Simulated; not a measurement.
# SrCl2: what the settings do to the optical spectrum

Settings are changed, step by step, from a base run on SrCl2.

Method: DFT, PBE, plane-wave PAW, default files, scalar-relativistic, independent-particle optical response without local fields.

This is a report of a sequence of runs, with most program output left out.

In doubt: masses and optical values from hybrid runs of this build are listed as unsure, which bears on optical spectra.

**1. Set-up**

The structure is cubic, space group Fm-3m (No. 225). The conventional cell has a = 6.977 Å, b = 6.977 Å, c = 6.977 Å, α = 90.00°, β = 90.00°, γ = 90.00°. Nearest to Sr lie 8 Cl at 3.02 Å. Nearest to Cl lie 4 Sr at 3.02 Å. Farther neighbours and most contacts between anions are not listed.

**2. Spectrum**

The spectrum is a sum over vertical transitions between filled and empty bands at the fixed density, so many empty bands are needed.

input.yaml

```yaml
crystal:
  lattice:
    - [0.0, 3.48835, 3.48835]
    - [3.48835, 0.0, 3.48835]
    - [3.48835, 3.48835, 0.0]
  atoms:
    - { symbol: Sr, position: [0.0, 0.0, 0.0] }
    - { symbol: Cl, position: [0.75, 0.75, 0.75] }
    - { symbol: Cl, position: [0.25, 0.25, 0.25] }
kpoints:
  mp_grid: { grid: [6, 6, 6] }
scf:
  occupations: { method: fixed }
hamiltonian:
  xc: pbe
  pseudopotentials: { kind: paw }
output:
  optics:
    e_range: [0, 20]
    de: 0.05
    sigma: 0.1
    nscf_kmesh: { grid: [6, 6, 6] }
    bands: { spectra_wanted_up_to: 20 }
```

Launch:

```console
dft run input.yaml --threads 4 --pin off --max-ram 8192MiB --backend cpu --events-out ev --progress --plain --runs-dir out
```

Run time: 3.3 s. Hardware: 4 threads of Intel Xeon Platinum 8559C (Emerald Rapids), shared host; peak memory 0.71 GiB.

Read-outs, printed or worked out from the files:

| Quantity | Value |
| --- | --- |
| electronic dielectric constant ε∞, mean over x, y and z (by symmetry where fewer were run) | 3.214 |
| absorption onset, first axis (α over 10⁴ cm⁻¹, or the direct gap if that lies higher) | 5.676 eV |
| main peak of Im epsilon, first axis | 7.593 eV |
| centre of weight of the strongest loss peak in the window | 17.18 eV |
| least direct gap on the mesh | 5.508 eV |
| bands summed | 51 |
| spectra valid up to | 29.25 eV |
| program's estimate of the k-sum error in Im epsilon | 0.19 % |
| electrons in the f-sum | 20.14 |

The Im ε, any direction has structure finer than the step of the table below, so its rows give means over 0.5 eV, whole bins alone (the curve runs from 0 to 20 eV). Peaks (eV: height): 7.60: 9.29, 9.55: 5.24, 12.55: 2.72.

The Im ε, any direction by photon energy; means over each step:

photon energy (eV), Im ε, any direction and a bar:
```
      5.0       0.00 
      5.5       0.03 
      6.0       0.50 ##
      6.5       1.61 ######
      7.0       2.93 ###########
      7.5       7.82 ##############################
      8.0       6.38 ########################
      8.5       4.71 ##################
      9.0       3.05 ############
      9.5       4.48 #################
     10.0       3.00 ############
     10.5       1.73 #######
     11.0       1.84 #######
     11.5       2.58 ##########
     12.0       2.31 #########
     12.5       2.59 ##########
     13.0       2.22 #########
     13.5       1.70 #######
     14.0       1.91 #######
     14.5       1.86 #######
     15.0       1.84 #######
     15.5       1.31 #####
     16.0       1.08 ####
     16.5       0.71 ###
     17.0       0.59 ##
     17.5       0.67 ###
     18.0       0.49 ##
     18.5       0.41 ##
     19.0       0.44 ##
     19.5       0.41 ##
```

**3. Base functional on a coarse mesh, 6×6×6**

To tell the functional's effect from that of the sum over k, the base functional is repeated as a sum at the points of a coarse mesh.

input.yaml, the sections that differ from step 2:

```yaml
kpoints:
  mp_grid: { grid: [4, 4, 4] }
scf:
  occupations: { method: fixed }
  n_extra_bands: 14
output:
  optics:
    e_range: [0, 12]
    de: 0.05
    sigma: 0.2
    nscf_kmesh: { grid: [6, 6, 6] }
    kdotp_interpolation: "off"
    bands: scf
# crystal, hamiltonian: as in step 2
```

It took 1 s on 4 threads; peak memory 0.38 GiB; 2.8 s of CPU time.

This step gave:

- electronic dielectric constant ε∞, mean over x, y and z (by symmetry where fewer were run): 3.091
- bands summed: 26
- spectra valid up to: 13.21 eV
- electrons in the f-sum: 16.95

The sum runs over mesh points 0.26 Å⁻¹ apart with no interpolation, so peaks are partly noise of the mesh and static values carry its error.

The runs together. The Im ε by photon energy; read off at these points:

```tsv
photon energy (eV)	base run	base functional on a coarse mesh, 6×6×6
5.00	0	0
5.50	5.8e-4	0.0854
6.00	0.479	0.171
6.50	1.83	1.63
7.00	2.45	2.21
7.50	8.64	8.47
7.60	9.29	9.54
7.65	9.08	9.66
8.00	6.34	5.09
8.50	5.23	5.28
9.00	2.97	3.02
9.50	5.06	4.51
9.60	5.13	4.62
10.00	2.83	3.02
10.50	1.60	1.65
11.00	1.85	1.55
11.50	2.67	2.24
12.00	2.19	2.23
12.50	2.68	-
13.00	2.22	-
13.50	1.64	-
14.00	2.03	-
14.50	1.91	-
15.00	1.99	-
15.50	1.26	-
16.00	1.01	-
16.50	0.656	-
17.00	0.561	-
17.50	0.683	-
18.00	0.486	-
18.50	0.388	-
19.00	0.433	-
19.50	0.429	-
20.00	0.451	-
```

ε∞ goes from 3.21 to 3.09 and the least direct gap stays at 5.51 eV, in 31 % of the base run's time. The lines are 0.2 eV wide here and 0.1 eV there, which moves peaks by itself. This run lacks the estimate for the higher bands; the summed bands alone gave 3.20 in the other.

**4. Hybrid HSE06**

With a share of exact exchange the empty bands move up; the electron-hole attraction is still left out at this level.

This step: DFT, HSE06, plane-wave PAW, default files, scalar-relativistic, independent-particle optical response without local fields.

Edit input.yaml of step 3 so:

```diff
@@ -15,3 +15,3 @@
 hamiltonian:
-  xc: pbe
+  xc: hse06
   pseudopotentials: { kind: paw }
@@ -23,3 +23,2 @@
     nscf_kmesh: { grid: [6, 6, 6] }
-    kdotp_interpolation: "off"
     bands: scf
```

The job ended after 1.7 min (4 threads; peak memory 0.98 GiB).

Read-outs, printed or worked out from the files:

| Quantity | Value |
| --- | --- |
| electronic dielectric constant ε∞, mean over x, y and z (by symmetry where fewer were run) | 2.693 |
| least direct gap on the mesh | 6.825 eV |
| spectra valid up to | 11.82 eV |
| electrons in the f-sum | 18.66 |

The sum runs over mesh points 0.26 Å⁻¹ apart with no interpolation, so peaks are partly noise of the mesh and static values carry its error.

The runs together. The Im ε by photon energy; read off at these points:

```tsv
photon energy (eV)	yardstick	hybrid HSE06
5.000	0	0
5.250	0.00195	0
5.500	0.0854	0
5.750	0.167	0
6.000	0.171	0
6.250	1.29	0
6.500	1.63	4.2e-4
6.750	2.28	0.0381
7.000	2.21	0.153
7.250	5.06	0.0526
7.500	8.47	0.596
7.650	9.66	1.31
7.750	8.77	1.39
8.000	5.09	1.02
8.250	5.93	1.93
8.300	5.97	1.85
8.500	5.28	2.27
8.750	2.91	4.65
9.000	3.02	7.15
9.150	3.56	8.64
9.250	3.72	7.93
9.500	4.51	4.34
9.600	4.62	4.17
9.750	4.42	4.88
10.000	3.02	5.01
10.250	1.88	3.38
10.500	1.65	2.01
10.750	1.74	3.19
11.000	1.55	3.80
11.150	2.48	3.96
11.250	2.96	3.88
11.500	2.24	3.59
11.750	2.46	2.74
12.000	2.23	-
```

Against “base functional on a coarse mesh, 6×6×6”: ε∞ goes from 3.09 to 2.69 and the least direct gap goes from 5.51 to 6.83 eV, at 100 times that run's time.

**5. Functional LDA**

Another local or semilocal functional on the same cell shows how much of the result is the choice of functional.

This step: DFT, LDA, plane-wave PAW, default files, scalar-relativistic, independent-particle optical response without local fields.

input.yaml

```yaml
crystal:
  lattice:
    - [0.0, 3.48835, 3.48835]
    - [3.48835, 0.0, 3.48835]
    - [3.48835, 3.48835, 0.0]
  atoms:
    - { symbol: Sr, position: [0.0, 0.0, 0.0] }
    - { symbol: Cl, position: [0.75, 0.75, 0.75] }
    - { symbol: Cl, position: [0.25, 0.25, 0.25] }
kpoints:
  mp_grid: { grid: [6, 6, 6] }
scf:
  occupations: { method: fixed }
hamiltonian:
  xc: lda
  pseudopotentials: { kind: paw }
output:
  optics:
    e_range: [0, 20]
    de: 0.05
    sigma: 0.1
    nscf_kmesh: { grid: [6, 6, 6] }
    bands: { spectra_wanted_up_to: 20 }
```

Run time: 3.6 s. Hardware: 4 threads; peak memory 0.71 GiB.

This step gave:

```
electronic dielectric constant ε∞, mean over x, y and z (by symmetry where fewer were run) : 3.364
absorption onset, first axis (α over 10⁴ cm⁻¹, or the direct gap if that lies higher)      : 5.224 eV
main peak of Im epsilon, first axis                                                        : 7.330 eV
centre of weight of the strongest loss peak in the window                                  : 16.87 eV
least direct gap on the mesh                                                               : 5.156 eV
bands summed                                                                               : 51
spectra valid up to                                                                        : 28.91 eV
program's estimate of the k-sum error in Im epsilon                                        : 0.29 %
electrons in the f-sum                                                                     : 20.10
```

The Im ε has structure finer than the step of the table below, so its rows give means over 0.5 eV, whole bins alone (the curve runs from 0 to 20 eV). Peaks (eV: height): base run 7.60: 9.29, 9.55: 5.24, 12.55: 2.72; functional LDA 7.35: 9.60, 9.30: 5.02.

The runs together. The Im ε by photon energy; means over each step:

```tsv
photon energy (eV)	base run	functional LDA
4.5	0	0
5.0	0	0.0139
5.5	0.0268	0.424
6.0	0.496	1.22
6.5	1.61	2.15
7.0	2.93	5.70
7.5	7.82	8.19
8.0	6.38	5.78
8.5	4.71	3.59
9.0	3.05	3.66
9.5	4.48	4.30
10.0	3.00	2.64
10.5	1.73	1.81
11.0	1.84	2.19
11.5	2.58	2.37
12.0	2.31	2.34
12.5	2.59	2.40
13.0	2.22	1.96
13.5	1.70	1.60
14.0	1.91	1.84
14.5	1.86	1.83
15.0	1.84	1.56
15.5	1.31	1.26
16.0	1.08	0.971
16.5	0.706	0.593
17.0	0.588	0.581
17.5	0.670	0.607
18.0	0.490	0.504
18.5	0.406	0.470
19.0	0.437	0.423
19.5	0.410	0.418
```

ε∞ goes from 3.21 to 3.36, the least direct gap goes from 5.51 to 5.16 eV, the onset goes from 5.68 to 5.22 eV and the main peak goes from 7.59 to 7.33 eV, at about the same cost.

**6. Functional r2SCAN**

r2SCAN is a meta-GGA; through the kinetic-energy density it tends to open gaps somewhat over a GGA.

This step: DFT, r2SCAN, plane-wave PAW, default files, scalar-relativistic, independent-particle optical response without local fields.

Edit input.yaml of step 5 so:

```diff
@@ -14,3 +14,3 @@
 hamiltonian:
-  xc: lda
+  xc: r2scan
   pseudopotentials: { kind: paw }
```

Wall time 5.7 s (4 threads); peak memory 0.88 GiB.

This step gave:

```
electronic dielectric constant ε∞, mean over x, y and z (by symmetry where fewer were run) : 2.993
absorption onset, first axis (α over 10⁴ cm⁻¹, or the direct gap if that lies higher)      : 6.309 eV
main peak of Im epsilon, first axis                                                        : 8.210 eV
least direct gap on the mesh                                                               : 5.990 eV
spectra valid up to                                                                        : 30.65 eV
program's estimate of the k-sum error in Im epsilon                                        : 0.17 %
electrons in the f-sum                                                                     : 21.15
```

The Im ε has structure finer than the step of the table below, so its rows give means over 0.5 eV, whole bins alone (the curve runs from 0 to 20 eV). Peaks (eV: height): base run 7.60: 9.29, 9.55: 5.24, 12.55: 2.72; functional r2SCAN 8.20: 8.19, 10.35: 4.68, 13.30: 2.69.

The runs together. The Im ε by photon energy; means over each step:

```tsv
photon energy (eV)	base run	functional r2SCAN
5.0	0	0
5.5	0.0268	0
6.0	0.496	0.00194
6.5	1.61	0.300
7.0	2.93	1.13
7.5	7.82	2.06
8.0	6.38	6.14
8.5	4.71	6.69
9.0	3.05	4.93
9.5	4.48	2.74
10.0	3.00	3.24
10.5	1.73	4.25
11.0	1.84	2.00
11.5	2.58	1.62
12.0	2.31	2.14
12.5	2.59	2.45
13.0	2.22	2.32
13.5	1.70	2.41
14.0	1.91	2.01
14.5	1.86	1.73
15.0	1.84	1.80
15.5	1.31	1.93
16.0	1.08	1.56
16.5	0.706	1.32
17.0	0.588	0.945
17.5	0.670	0.627
18.0	0.490	0.631
18.5	0.406	0.639
19.0	0.437	0.453
19.5	0.410	0.412
```

ε∞ goes from 3.21 to 2.99, the least direct gap goes from 5.51 to 5.99 eV, the onset goes from 5.68 to 6.31 eV and the main peak goes from 7.59 to 8.21 eV, at 1.7 times the base run's time.

**7. Static response with local fields, r2SCAN**

A static field by perturbation theory: the induced potential is included, and the Born charges come with it.

This step: DFT, r2SCAN, plane-wave PAW, default files, scalar-relativistic, static field response by perturbation theory with local fields.

input.yaml, the sections that differ from step 6:

```yaml
dielectric: {}
# crystal, kpoints, scf, hamiltonian: as in step 6
# output: removed
```

Elapsed: 4.9 s, on 4 threads; peak memory 1.1 GiB; 18 s of CPU time.

Numbers from this step:

```
electronic dielectric constant ε∞, mean over x, y and z (by symmetry where fewer were run) : 2.777
```

ε∞ with local fields:

```
2.78 0.00 0.00
0.00 2.78 0.00
0.00 0.00 2.78
```

Diagonal elements. Born, by row:

```tsv
atom	Z*xx (e)	Z*yy (e)	Z*zz (e)
Sr1	2.46	2.46	2.46
Cl2	-1.23	-1.23	-1.23
Cl3	-1.23	-1.23	-1.23
```

The ε∞ with local fields is isotropic, 2.78.

**8. Cost and result**

Missteps, static runs and runs along another axis are left out of this table.

Times are for 4 threads of Intel Xeon Platinum 8559C (Emerald Rapids), shared host. Results by setting:

```tsv
no.	run	electronic dielectric constant ε∞, mean over x, y and z (by symmetry where fewer were run)	least direct gap on the mesh (eV)	time	memory (GiB)
1	spectrum	3.214	5.508	3.3 s	0.71
2	base functional on a coarse mesh, 6×6×6 (k not converged)	3.091	5.508	1 s	0.38
3	hybrid HSE06 (k not converged)	2.693	6.825	1.7 min	0.98
4	functional LDA	3.364	5.156	3.6 s	0.71
5	functional r2SCAN	2.993	5.990	5.7 s	0.88
```

**9. What came out**

```json
{"electronic dielectric constant ε∞, mean over x, y and z (by symmetry where fewer were run) (independent particles)": "3.21", "absorption onset, first axis (α over 10⁴ cm⁻¹, or the direct gap if that lies higher)": "5.68 eV", "main peak of Im epsilon, first axis": "7.59 eV", "centre of weight of the strongest loss peak in the window, first axis": "17.2 eV", "electronic dielectric constant ε∞, mean over x, y and z (by symmetry where fewer were run) (static response with local fields, r2SCAN)": "2.78"}
```

What this shows: ε∞ moves most in “hybrid HSE06, against base functional on a coarse mesh, 6×6×6” (-13 %), “functional r2SCAN” (-7 %) and “functional LDA” (+5 %). The absorption coefficient passes 10⁴ cm⁻¹ at 5.68 eV, in the ultraviolet, so the visible is passed. Across the runs of step 8 the electronic dielectric constant ε∞, mean over x, y and z (by symmetry where fewer were run) runs from 2.69 (hybrid HSE06 (k not converged)) to 3.36 (functional LDA), while the wall time spans a factor of 100. In the base spectrum excitons and phonon-assisted transitions are missing, and so are local fields; PBE gaps are as a rule too small, which pulls the onset down and ε∞ up. In the base run ε includes the program's bounded estimate of what the bands above those summed add.

[Logs are printed without paths, hosts, clocks, repeated set-up lines and the standing remarks that a program may print on its own settings, such as how far it seeks lower states.]

[Hosts, paths, dates, database ids (printed as entryN), source tags and the programs' standing remarks are cut or masked in the printed files.]
